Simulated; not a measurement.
## Bands by layer and vacuum level of monolayer HfS3

Wanted: the bands by layer, the work function or ionisation potential, and valence spectra of monolayer HfS3. Spin–orbit coupling is left out of the bands unless a step names it.

Program: an electronic-structure code. Level of theory: DFT, LDA, plane-wave PAW, default files, scalar-relativistic. Results are calculated unless marked as measured.

**1. Starting point**

The structure is monoclinic, space group P2_1/m (No. 11). The conventional cell has a = 5.134 Å, b = 3.599 Å, c = 9.169 Å, α = 90.00°, β = 97.56°, γ = 90.00°. Hf has 8 S at 2.58 to 2.72 Å nearest. S has 1 S at 2.07 Å and 2 Hf at 2.59 Å nearest. Nearest to S lie 4 Hf at 2.58 to 2.72 Å. Nearest to S lie 1 S at 2.07 Å and 2 Hf at 2.59 Å. Farther neighbours and most contacts between anions are not listed.

**2. The crystal that the slab is cut from**

The crystal itself, as given and without relaxation, is the reference for what the surface changes.

The input, input.yaml:

```yaml
crystal:
  lattice:
    - [5.1340115123, 0.0, 0.0]
    - [0.0, 3.59888445, 0.0]
    - [-1.205881944, 0.0, 9.0894540011]
  atoms:
    - { symbol: Hf, position: [0.71441515, 0.25, 0.34864046] }
    - { symbol: Hf, position: [0.28558485, 0.75, 0.65135954] }
    - { symbol: S, position: [0.47284278, 0.75, 0.17804855] }
    - { symbol: S, position: [0.52715722, 0.25, 0.82195145] }
    - { symbol: S, position: [0.76229764, 0.75, 0.55190101] }
    - { symbol: S, position: [0.23770236, 0.25, 0.44809899] }
    - { symbol: S, position: [0.12427096, 0.25, 0.82181522] }
    - { symbol: S, position: [0.87572904, 0.75, 0.17818478] }
kpoints:
  mp_grid: { grid: [6, 8, 4] }
scf:
  occupations: { method: fermi_dirac, width: 0.02 }
  n_extra_bands: 12
hamiltonian:
  xc: lda
  pseudopotentials: { kind: paw }
output:
  forces: true
  stress: true
  efg: { contact_densities: true }
  dos:
    projected: true
    de: 0.05
    e_range: [-30, 12]
    nscf_kmesh: { grid: [8, 12, 6] }
```

Run with:

```sh
> dft run input.yaml --threads 4 --pin off --max-ram 12288MiB --backend cpu --events-out ev --progress --plain --runs-dir out
```

Numbers of over 12 decimals in the logs are rounded to 6 here.

What it wrote:

```text
scf.n_extra_bands = 12 over 44 filled bands (N_el = 88.0): the run solves 56 bands
Hf: output.efg is read without spin–orbit coupling, which moves field gradients at and beside such atoms by some per cent and up to a factor of two; PAW files take it under magnetization.noncollinear and magnetization.spin_orbit
Engine: dft, x86_64-unknown-linux-gnu
Pseudopotentials: kind: paw
Pseudopotential: Hf, paw, valence charge 26, recommended cutoff 420 eV (normal), Hf.paw
Pseudopotential: S, paw, valence charge 6, recommended cutoff 420 eV (normal), S.paw
Functional definition: SPW92
  exchange = slater_x
  correlation = pw_c
Crystal: 8 atoms, lattice volume = 167.943 Å³
Basis set: ecut = 420 eV, 3297 PW (Γ)
Bands: 56, of which v1, the nominal top of the filled ones, is band 44 counted from 1 (43 counted from 0)
Symmetry: 4 space group operations
Space group: P21/m (ITA 11), of the structure as read, at distance tolerance 5.5e-5 Å
k-points: 70 of 192
Non-local potential: Hf, projectors of the file, l = 0: 3, l = 1: 2, l = 2: 2, l = 3: 3
Non-local potential: S, projectors of the file, l = 0: 2, l = 1: 2, l = 2: 2
PAW form: soft (Blöchl's): semilocal exchange-correlation on the pseudo side does not see the compensation charge
PAW frozen core: Hf, regenerated for the run's functional, and the local potential with it (the file was generated under x = pbe(κ = 0.804, μ = 0.219515), c = pbe(β = 0.066725))
PAW frozen core: S, regenerated for the run's functional, and the local potential with it (the file was generated under x = pbe(κ = 0.804, μ = 0.219515), c = pbe(β = 0.066725))
PAW one-centre angular grid: Hf, 590 points (default); XC on 64 Gauss nodes
PAW one-centre angular grid: S, 110 points (default); XC on 64 Gauss nodes
Initial density: superposition of atomic densities (neutral atoms: chi_scale 0, normalization atom), corrected by the library's trained network
Initial wavefunctions: pseudopotential atomic-orbital guess
Functional: x = slater, c = lda
SCF iter   1: F=—  HF=-36180.899636 eV  |F-HF|=—  |Δ(HF+E_count)|=         —  Δρ=7.83e-3  dr2=2.09e-1  ethr=1.77e-3  ⟨swp⟩=6.0  Hψ=15301  notcnv=0  defer=8
preconditioner: auto → Resta (q_TF=auto, 2.450 Å⁻¹)  ε∞=5.2  [insulator: Δε(μ)=0.849 eV  Ē_g=11.871 eV  σ=0.020 eV  W_gap=1.00  n_scr=40 (ndim 8)  ℏωp=24.3 eV  f_vac=0.067  D(μ)=0.00/eV (n_scr^D=0)  ε∞_Penn≈5.2]
SCF iter   2: F=—  HF=-36180.865751 eV  |F-HF|=—  |Δ(HF+E_count)|=   3.39e-2  Δρ=3.31e-3  dr2=1.10e-2  ethr=2.38e-4  ⟨swp⟩=2.6  Hψ=5178  notcnv=0  defer=373
SCF iter   3: F=—  HF=-36180.863546 eV  |F-HF|=—  |Δ(HF+E_count)|=   2.20e-3  Δρ=1.55e-3  dr2=2.93e-3  ethr=1.25e-5  ⟨swp⟩=2.0  Hψ=6335  notcnv=0  defer=373
SCF iter   4: F=—  HF=-36180.863025 eV  |F-HF|=—  |Δ(HF+E_count)|=   5.21e-4  Δρ=6.03e-4  dr2=4.98e-4  ethr=3.33e-6  ⟨swp⟩=2.1  Hψ=6229  notcnv=0  defer=373
SCF iter   5: F=—  HF=-36180.862945 eV  |F-HF|=—  |Δ(HF+E_count)|=   7.96e-5  Δρ=1.31e-4  dr2=3.45e-5  ethr=5.65e-7  ⟨swp⟩=2.8  Hψ=7127  notcnv=0  defer=373
SCF iter   6: F=—  HF=-36180.862941 eV  |F-HF|=—  |Δ(HF+E_count)|=   4.30e-6  Δρ=2.86e-5  dr2=1.99e-6  ethr=3.92e-8  ⟨swp⟩=2.8  Hψ=6494  notcnv=0  defer=373
SCF iter   7: F=—  HF=-36180.862941 eV  |F-HF|=—  |Δ(HF+E_count)|=   2.29e-7  Δρ=7.23e-6  dr2=1.47e-7  ethr=2.26e-9  ⟨swp⟩=2.0  Hψ=6625  notcnv=0  defer=373
SCF iter   8: F=-36180.862941 eV  HF=-36180.862941 eV  |F-HF|=8.99e-9  |Δ(HF+E_count)|=   1.98e-8  Δρ=2.38e-6  dr2=1.44e-8  ethr=1.14e-10  ⟨swp⟩=9.6  Hψ=16397  notcnv=0
SCF 1 converged in 8 iterations: F = -36180.862941 eV  dr2 = 1.44e-8
  greatest PAW one-centre occupation: 0.998 electrons in one spin orbital (limit 2), on the Hf atom at site 1 (counted from 0), in its partial waves of l = 3
NSCF: frozen V_eff on 182 k-points
SCF converged after 8 iterations
Free energy (F): -36180.862941 eV
Harris-Foulkes:  -36180.862941 eV  (|F-HF|=8.99e-9)
Internal energy: -36180.862941 eV  (E = F + TS)
E sigma→0 (E₀):  -36180.862941 eV
Fermi energy:    9.007871 eV
--- Per-component energies (eV) ---
  E_band       = -423.415622
  E_kinetic    = 1486.855662
  E_local      = -18214.247551  (includes V_loc(G=0)·N_el)
  E_nonlocal   = -2287.877015
  E_hartree    = 8423.678755
  E_xc         = -1172.036830
  E_vxc        = -1058.994380  (∫ρ·V_xc dr)
  E_paw        = -16781.348258  (= ΣΔE_a)
  E_vpaw       = 2803.484358  (= ΣTr[D̂ρ^β])
  E_aug_tail   = 0.000006  (compensation charges beyond the density's cutoff)
  E_ewald      = -7641.721380
  E_core_change = 5.833670  (= ΣΔE_core)
  E_smearing   = -0.000000  (= −TS)
  E_closure    = -0.000000  (closes the sum)
  Σ components = -36180.862941   (vs F -36180.862941, Δ=0.00e0)
--- Forces (eV/Å), atoms counted from 1 ---
  atom   1  Hf     0.00331046     0.00000000     0.02986955
  atom   2  Hf    -0.00331046    -0.00000000    -0.02986955
  atom   3  S     -0.19665505    -0.00000000     0.19028377
  atom   4  S      0.19665505     0.00000000    -0.19028377
  atom   5  S     -0.00451231     0.00000000    -0.01420163
  atom   6  S      0.00451231    -0.00000000     0.01420163
  atom   7  S     -0.19829530    -0.00000000    -0.21835109
  atom   8  S      0.19829530     0.00000000     0.21835109
  max |Σ_I F_I| component: 2.78e-17 eV/Å
--- Stress (GPa, compression-positive) ---
       -3.798894       0.000000       0.020476
        0.000000      -4.432345      -0.000000
        0.020476      -0.000000      -3.708007
  P = ⅓ Tr σ = -3.9797 GPa (-39.797 kbar)
--- PAW observables at the nuclei: V_zz in 10²¹ V/m², potentials from the cell's mean, atoms counted from 1 ---
  atom   1  Hf V_zz =    -2.344222   η = 0.0728   by run symmetry: allowed
            electrostatic potential = -14173.253263 V   contact ρ = 7500146.556039 e/Å³
  atom   2  Hf V_zz =    -2.344222   η = 0.0728   by run symmetry: allowed
            electrostatic potential = -14173.253263 V   contact ρ = 7500146.556039 e/Å³
  atom   3  S  V_zz =   +22.190204   η = 0.1205   by run symmetry: allowed
            electrostatic potential = -1634.569610 V   contact ρ = 19608.684151 e/Å³
  atom   4  S  V_zz =   +22.190204   η = 0.1205   by run symmetry: allowed
            electrostatic potential = -1634.569610 V   contact ρ = 19608.684151 e/Å³
  atom   5  S  V_zz =    -1.932533   η = 0.8251   by run symmetry: allowed
            electrostatic potential = -1635.540618 V   contact ρ = 19602.242824 e/Å³
  atom   6  S  V_zz =    -1.932533   η = 0.8251   by run symmetry: allowed
            electrostatic potential = -1635.540618 V   contact ρ = 19602.242824 e/Å³
  atom   7  S  V_zz =   +22.300087   η = 0.1231   by run symmetry: allowed
            electrostatic potential = -1634.583677 V   contact ρ = 19608.780531 e/Å³
  atom   8  S  V_zz =   +22.300087   η = 0.1231   by run symmetry: allowed
            electrostatic potential = -1634.583677 V   contact ρ = 19608.780531 e/Å³
--- Band table (eV; the first three rows and the last of 70) ---
  k-point 0: bands = [... 40 lower, 8.0875, 8.2259, 8.4043, 8.5148, 9.5388, 10.1875, 12.1897, 12.2853, ... 8 higher]
  k-point 1: bands = [... 40 lower, 8.1326, 8.2214, 8.3805, 8.4980, 9.4928, 10.2341, 12.1774, 12.2930, ... 8 higher]
  k-point 2: bands = [... 40 lower, 8.1502, 8.2151, 8.3574, 8.4891, 9.4635, 10.2637, 12.1666, 12.3004, ... 8 higher]
  k-point 69: bands = [... 40 lower, 6.9574, 6.9574, 7.4247, 7.4247, 10.2639, 10.2639, 12.0482, 12.0482, ... 8 higher]
```

Run time: 17 s. Hardware: 4 threads of Intel Xeon Gold 6455B (Sapphire Rapids), shared host; peak memory 1.1 GiB.

Numbers from this step:

```yaml
free_energy: -36180.8629 eV
fermi_energy: 9.008 eV
symmetry_operations: 4
pressure: -3.980 GPa
gap_on_the_k_mesh: 0.9346 eV
zero_of_energy: valence-band maximum
share_of_occupied_states_in_no_projected_shell: 0.006 of the occupied states in the window
```

This run's widths, added to any smearing of the DOS itself: Gaussian 0.6 eV, Lorentzian 0.2 eV plus 0.08 an eV of depth. The intensity by binding energy, zero at the valence-band maximum; values in % of the maximum within 13 eV:

```csv
binding energy (eV),21.2 eV,150 eV,1486.7 eV,5950 eV
-1,3.30,0.442,0.332,0.566
0,29.5,2.06,1.07,2.78
1,99.4,6.15,2.99,8.90
2,77.5,5.09,2.50,7.10
3,74.0,4.92,2.60,7.66
4,79.7,5.89,3.03,8.85
5,45.4,4.31,2.33,6.12
6,14.0,2.25,1.65,2.93
7,3.37,2.03,1.89,2.43
8,1.66,3.03,2.97,3.65
9,1.03,5.72,5.69,7.47
10,-,14.8,14.8,21.4
11,-,54.8,54.8,58.4
12,-,83.9,83.9,84.7
13,-,20.2,20.2,22.4
14,-,7.70,7.66,11.4
15,-,4.72,4.66,10.3
16,-,2.45,2.42,4.26
```

Maxima picked by a test of local sharpness, so broad peaks and shoulders can be missing; peaks within 0.45 eV of a curve's cut are left out. Valence peaks, by row:

```csv
photon energy (eV),binding energy (eV),height (% of the maximum within 13 eV),main shell,its share (%)
21.2,3.72,84.46,S 3p,55.47
21.2,0.9201,100,S 3p,53.07
150,11.67,100,Hf 4f,98.27
150,3.82,6,S 3p,82.43
1487,11.67,100,Hf 4f,98.16
5950,11.67,100,Hf 4f,90.05
5950,3.77,9.183,Hf 5d,49.42
5950,0.9201,8.952,Hf 5d,63.89
```

Recipe: projected DOS times atomic cross section and asymmetry factor (linear light, 54.7° from the polarisation), occupied states only, Fermi edge at 20 K, a Lorentzian width of 0.2 eV growing by 0.08 eV per eV of binding energy, and a resolution of 0.6 eV. Curves are cut 10 eV under the photon energy, above any shell that the free atom's threshold puts out of reach, or at the lower edge of the window: 9.4 eV at 21.2 eV, 16.7 eV at 150 eV, 16.7 eV at 1486.7 eV and 16.7 eV at 5950 eV. Matrix elements of the solid and inelastic losses aren't modelled, nor non-dipole terms, which matter above 3 keV.

Share of each shell in the spectrum's area (%), by photon energy:

```csv
shell,21.2 eV,150 eV,1486.7 eV,5950 eV
Hf 5d,43.5,0.2,2.5,10.0
Hf 4f,0.0,84.3,89.9,65.4
S 3s,0.0,4.2,4.5,19.5
S 3p,56.2,11.2,2.9,3.7
```

Cross sections used, in Mb an electron:

```csv
shell,21.2 eV,150 eV,1486.7 eV,5950 eV
Hf 5d,4.4,0.0071,1.0e-3,3.1e-5
Hf 4f,-,0.50,0.0073,4.2e-5
S 3s,-,0.067,9.8e-4,3.4e-5
S 3p,1.1,0.071,2.5e-4,2.5e-6
```

At this lattice the functional leaves a pressure of -4.0 GPa, which narrows the bands against the functional's own equilibrium.

**3. Relaxing the atoms**

System of this step: HfS3. The cell holds 8 atoms: 6 S and 2 Hf. Its edges and angles: a = 5.134 Å, b = 3.599 Å, c = 20.853 Å, α = 90.0°, β = 90.0°, γ = 90.0°. It derives from HfS3. How the cell was made: sheets cut from a layered crystal; 1 sheet. Regions: L1, 2 atoms (2 S); L2, 1 atom (1 Hf); L3, 1 atom (1 S); in, 2 atoms (1 S and 1 Hf); rest, 2 atoms (2 S). Vacuum lies along c.

The cut or typed positions aren't at rest, and spectra shift with geometry, so the relaxation comes first. A dispersion term is on. Its parameters are those fitted for PBE, a rough choice beside LDA, which binds strongly by itself.

The input, input.yaml:

```yaml
crystal:
  lattice:
    - [5.134011512, 0.0, 0.0]
    - [0.0, 3.59888445, 0.0]
    - [0.0, 0.0, 20.8527257907]
  atoms:
    - { symbol: S, position: [0.334096412, 0.25, 0.64033479] }
    - { symbol: S, position: [0.93124215, 0.25, 0.640275409] }
    - { symbol: Hf, position: [0.132592846, 0.75, 0.565975815] }
    - { symbol: S, position: [0.632666559, 0.75, 0.52262303] }
    - { symbol: S, position: [0.132452405, 0.25, 0.47737697] }
    - { symbol: Hf, position: [0.632526118, 0.25, 0.434024185] }
    - { symbol: S, position: [0.833876814, 0.75, 0.359724591] }
    - { symbol: S, position: [0.431022552, 0.75, 0.35966521] }
kpoints:
  mp_grid: { grid: [4, 6, 1] }
scf:
  occupations: { method: fermi_dirac, width: 0.02 }
  n_extra_bands: 8
hamiltonian:
  xc: lda
  pseudopotentials: { kind: paw }
  dispersion: d3bj
output:
  forces: true
  write_potential: true
  volumetric_format: []
relax:
  f_tol: 0.03
  max_steps: 45
```

What it wrote:

```text
Warning: the engine holds no damping parameters fitted to this dispersion correction and functional, so the run takes those fitted to pbe (hamiltonian.dispersion, under Limitations)
[...]
Crystal: 8 atoms, lattice volume = 385.290 Å³
Basis set: ecut = 420 eV, 7517 PW (Γ)
Bands: 52, of which v1, the nominal top of the filled ones, is band 44 counted from 1 (43 counted from 0)
Symmetry: 4 space group operations
[...]
k-points: 12 of 24
[...]
SCF iter   1: F=—  HF=-36182.942546 eV  |F-HF|=—  |Δ(HF+E_count)|=         —  Δρ=5.12e-3  dr2=2.47e-1  ethr=1.77e-3  ⟨swp⟩=8.1  Hψ=2714  notcnv=0
[...]
SCF iter   6: F=-36182.905003 eV  HF=-36182.905001 eV  |F-HF|=2.64e-6  |Δ(HF+E_count)|=   5.13e-5  Δρ=3.64e-5  dr2=6.61e-6  ethr=2.56e-8  ⟨swp⟩=13.1  Hψ=7605  notcnv=0
SCF 1 converged in 6 iterations: F = -36182.905003 eV  dr2 = 6.61e-6
[...]
relax step   1: F+E_penalty+E_count = -36182.90500328 eV  Δ(F+E_penalty+E_count) = +0.000e0 eV  max|allowed force component| = 3.946e-1 eV/Å  Δτ_max = 0.0000 Å  (6 SCF iters, dr2 threshold 2.25e-5 eV, accepted)
[...]
iter 1 solved again at ethr=3.27e-4 eV; its pass at ethr=3.10e-3 eV (dr2=2.87e-1 eV) is discarded
[...]
SCF iter   6: F=-36182.936276 eV  HF=-36182.936275 eV  |F-HF|=1.22e-6  |Δ(HF+E_count)|=   1.10e-5  Δρ=4.78e-5  dr2=8.46e-6  ethr=1.11e-8  ⟨swp⟩=12.0  Hψ=6666  notcnv=0
SCF 2 converged in 6 iterations: F = -36182.936276 eV  dr2 = 8.46e-6
relax step   2: F+E_penalty+E_count = -36182.93627595 eV  Δ(F+E_penalty+E_count) = -3.127e-2 eV  max|allowed force component| = 3.595e-1 eV/Å  Δτ_max = 0.1962 Å  (6 SCF iters, dr2 threshold 9.73e-6 eV, accepted)
SCF iter   1: F=—  HF=-36183.018030 eV  |F-HF|=—  |Δ(HF+E_count)|=         —  Δρ=4.42e-3  dr2=5.08e-2  ethr=7.59e-4  ⟨swp⟩=5.0  Hψ=1552  notcnv=0  defer=28
[...]
SCF iter   5: F=-36183.002052 eV  HF=-36183.002058 eV  |F-HF|=6.13e-6  |Δ(HF+E_count)|=   2.90e-5  Δρ=5.04e-5  dr2=7.88e-6  ethr=9.18e-9  ⟨swp⟩=10.2  Hψ=6412  notcnv=0
SCF 3 converged in 5 iterations: F = -36183.002052 eV  dr2 = 7.88e-6
relax step   3: F+E_penalty+E_count = -36183.00205166 eV  Δ(F+E_penalty+E_count) = -6.578e-2 eV  max|allowed force component| = 1.541e-1 eV/Å  Δτ_max = 0.0816 Å  (5 SCF iters, dr2 threshold 8.08e-6 eV, accepted)
[...]
relax step   4: F+E_penalty+E_count = -36183.00486231 eV  Δ(F+E_penalty+E_count) = -2.811e-3 eV  max|allowed force component| = 8.938e-3 eV/Å  Δτ_max = 0.0135 Å  (4 SCF iters, dr2 threshold 4.37e-6 eV, accepted)
[...]
SCF iter   4: F=-36183.004863 eV  HF=-36183.004863 eV  |F-HF|=4.44e-10  |Δ(HF+E_count)|=   1.35e-9  Δρ=7.56e-7  dr2=3.14e-9  ethr=1.14e-10  ⟨swp⟩=9.3  Hψ=4610  notcnv=0
SCF 5 converged in 4 iterations: F = -36183.004863 eV  dr2 = 3.14e-9
relax step   5: F+E_penalty+E_count = -36183.00486302 eV  Δ(F+E_penalty+E_count) = -7.181e-7 eV  max|allowed force component| = 8.820e-3 eV/Å  Δτ_max = 0.0000 Å  (4 SCF iters, accepted)
NSCF: frozen V_eff on 12 k-points
the band table was solved once a step of the walk had ended and its energy, with any forces and stress, was formed, with the checks that follow a solve (3184 applications of the Hamiltonian). They found nothing against the state; the energy, forces and stress were not computed again (output.eigenvalues in the input reference)
WARN: The output density's exchange-correlation potential varies sharply where the density is thin. Do not read a vacuum level from v_tot or v_xc, or from such a field of the output density. On a cell that repeats whose density bears no net charge and no dipole along the vacuum's axis use v_es (v_loc + v_h of the components); under efield.dipole_correction with no amplitude use v_es + v_field, which holds any externa [...]
SCF converged after 4 iterations
Free energy (F): -36183.004863 eV
[...]
Internal energy: -36183.004863 eV  (E = F + TS)
E sigma→0 (E₀):  -36183.004863 eV
Fermi energy:    0.766907 eV
[...]
--- Forces (eV/Å), atoms counted from 1 ---
  atom   1  S      0.00482580     0.00000000    -0.00014803
  atom   2  S     -0.00470493    -0.00000000     0.00007145
  atom   3  Hf    -0.00016161    -0.00000000     0.00737908
  atom   4  S      0.00003830    -0.00000000     0.00881960
  atom   5  S     -0.00003830    -0.00000000    -0.00881960
  atom   6  Hf     0.00016161    -0.00000000    -0.00737908
  atom   7  S      0.00470493     0.00000000    -0.00007145
  atom   8  S     -0.00482580    -0.00000000     0.00014803
  max |Σ_I F_I| component: 1.03e-18 eV/Å
--- Band table (eV; the first three rows and the last of 12) ---
  k-point 0: bands = [... 40 lower, -0.2257, -0.1010, 0.0428, 0.2476, 1.2849, 2.0978, 3.8826, 4.0737, ... 4 higher]
  k-point 1: bands = [... 40 lower, -0.6928, -0.5170, -0.1771, -0.1249, 2.1683, 2.8925, 4.0238, 4.2550, ... 4 higher]
  k-point 2: bands = [... 40 lower, -1.2834, -1.2147, -0.5201, -0.4355, 3.4192, 3.5730, 4.1839, 4.4382, ... 4 higher]
  k-point 11: bands = [... 40 lower, -1.2076, -1.2076, -0.7959, -0.7959, 1.8322, 1.8322, 3.8049, 3.8049, ... 4 higher]
--- Relaxed structure (5 steps of the walk, 5 accepted, 0 SCFs on fresh bases) ---
  F+E_penalty+E_count = -36183.00486302 eV   max|allowed force component| = 8.820e-3 eV/Å
  atoms:
    - { symbol: S, position: [0.335847, 0.250000, 0.634845] }
    - { symbol: S, position: [0.929239, 0.250000, 0.634835] }
    - { symbol: Hf, position: [0.132563, 0.750000, 0.563109] }
    - { symbol: S, position: [0.632557, 0.750000, 0.523699] }
    - { symbol: S, position: [0.132562, 0.250000, 0.476301] }
    - { symbol: Hf, position: [0.632556, 0.250000, 0.436891] }
    - { symbol: S, position: [0.835880, 0.750000, 0.365165] }
    - { symbol: S, position: [0.429272, 0.750000, 0.365155] }
```

It took 11 s on 4 threads; peak memory 0.91 GiB.

The steps of the relaxation:

```csv
step,energy less that of the first step (eV),largest force component (eV/Å)
1,0.0000,0.3946
2,-0.0313,0.3595
3,-0.0970,0.1541
4,-0.0999,0.0089
5,-0.0999,0.0088
```

Forces are held to the 4 operations that the run works with; a distortion that breaks them can't arise in this run.

The atoms that moved most (Å):

```csv
atom,dx,dy,dz,length
S8,-0.009,0.000,0.114,0.115
S1,0.009,0.000,-0.114,0.115
S7,0.010,0.000,0.113,0.114
S2,-0.010,0.000,-0.113,0.114
Hf3,0.000,0.000,-0.060,0.060
Hf6,0.000,0.000,0.060,0.060
S4,-0.001,0.000,0.022,0.022
S5,0.001,0.000,-0.022,0.022
```

A gap read on the k-mesh alone can miss the band edges.

Numbers from this step:

```
free energy                                                         : -36183.0049 eV
Fermi energy                                                        : 0.7669 eV
gap on the k-mesh                                                   : 1.037 eV
ionisation potential, upper face                                    : 6.135 eV
upper vacuum level less the lowest empty level (Kohn–Sham affinity) : 5.097 eV
ionisation potential, lower face                                    : 6.135 eV
```

The relaxation ends 12 meV an atom lower, with a largest force component of 0.0088 eV/Å.

(Part 1 of 3 ends here.)

[Logs are printed without paths, hosts, clocks, repeated set-up lines and the standing remarks that a program may print on its own settings, such as how far it seeks lower states.]

[Hosts, paths, dates, database ids (printed as entryN), source tags and the programs' standing remarks are cut or masked in the printed files.]

[Maps of the electrostatic potential energy from the program leave out the sawtooth potential of an applied field or a dipole correction, so their vacuum need not be flat; work functions include it.]
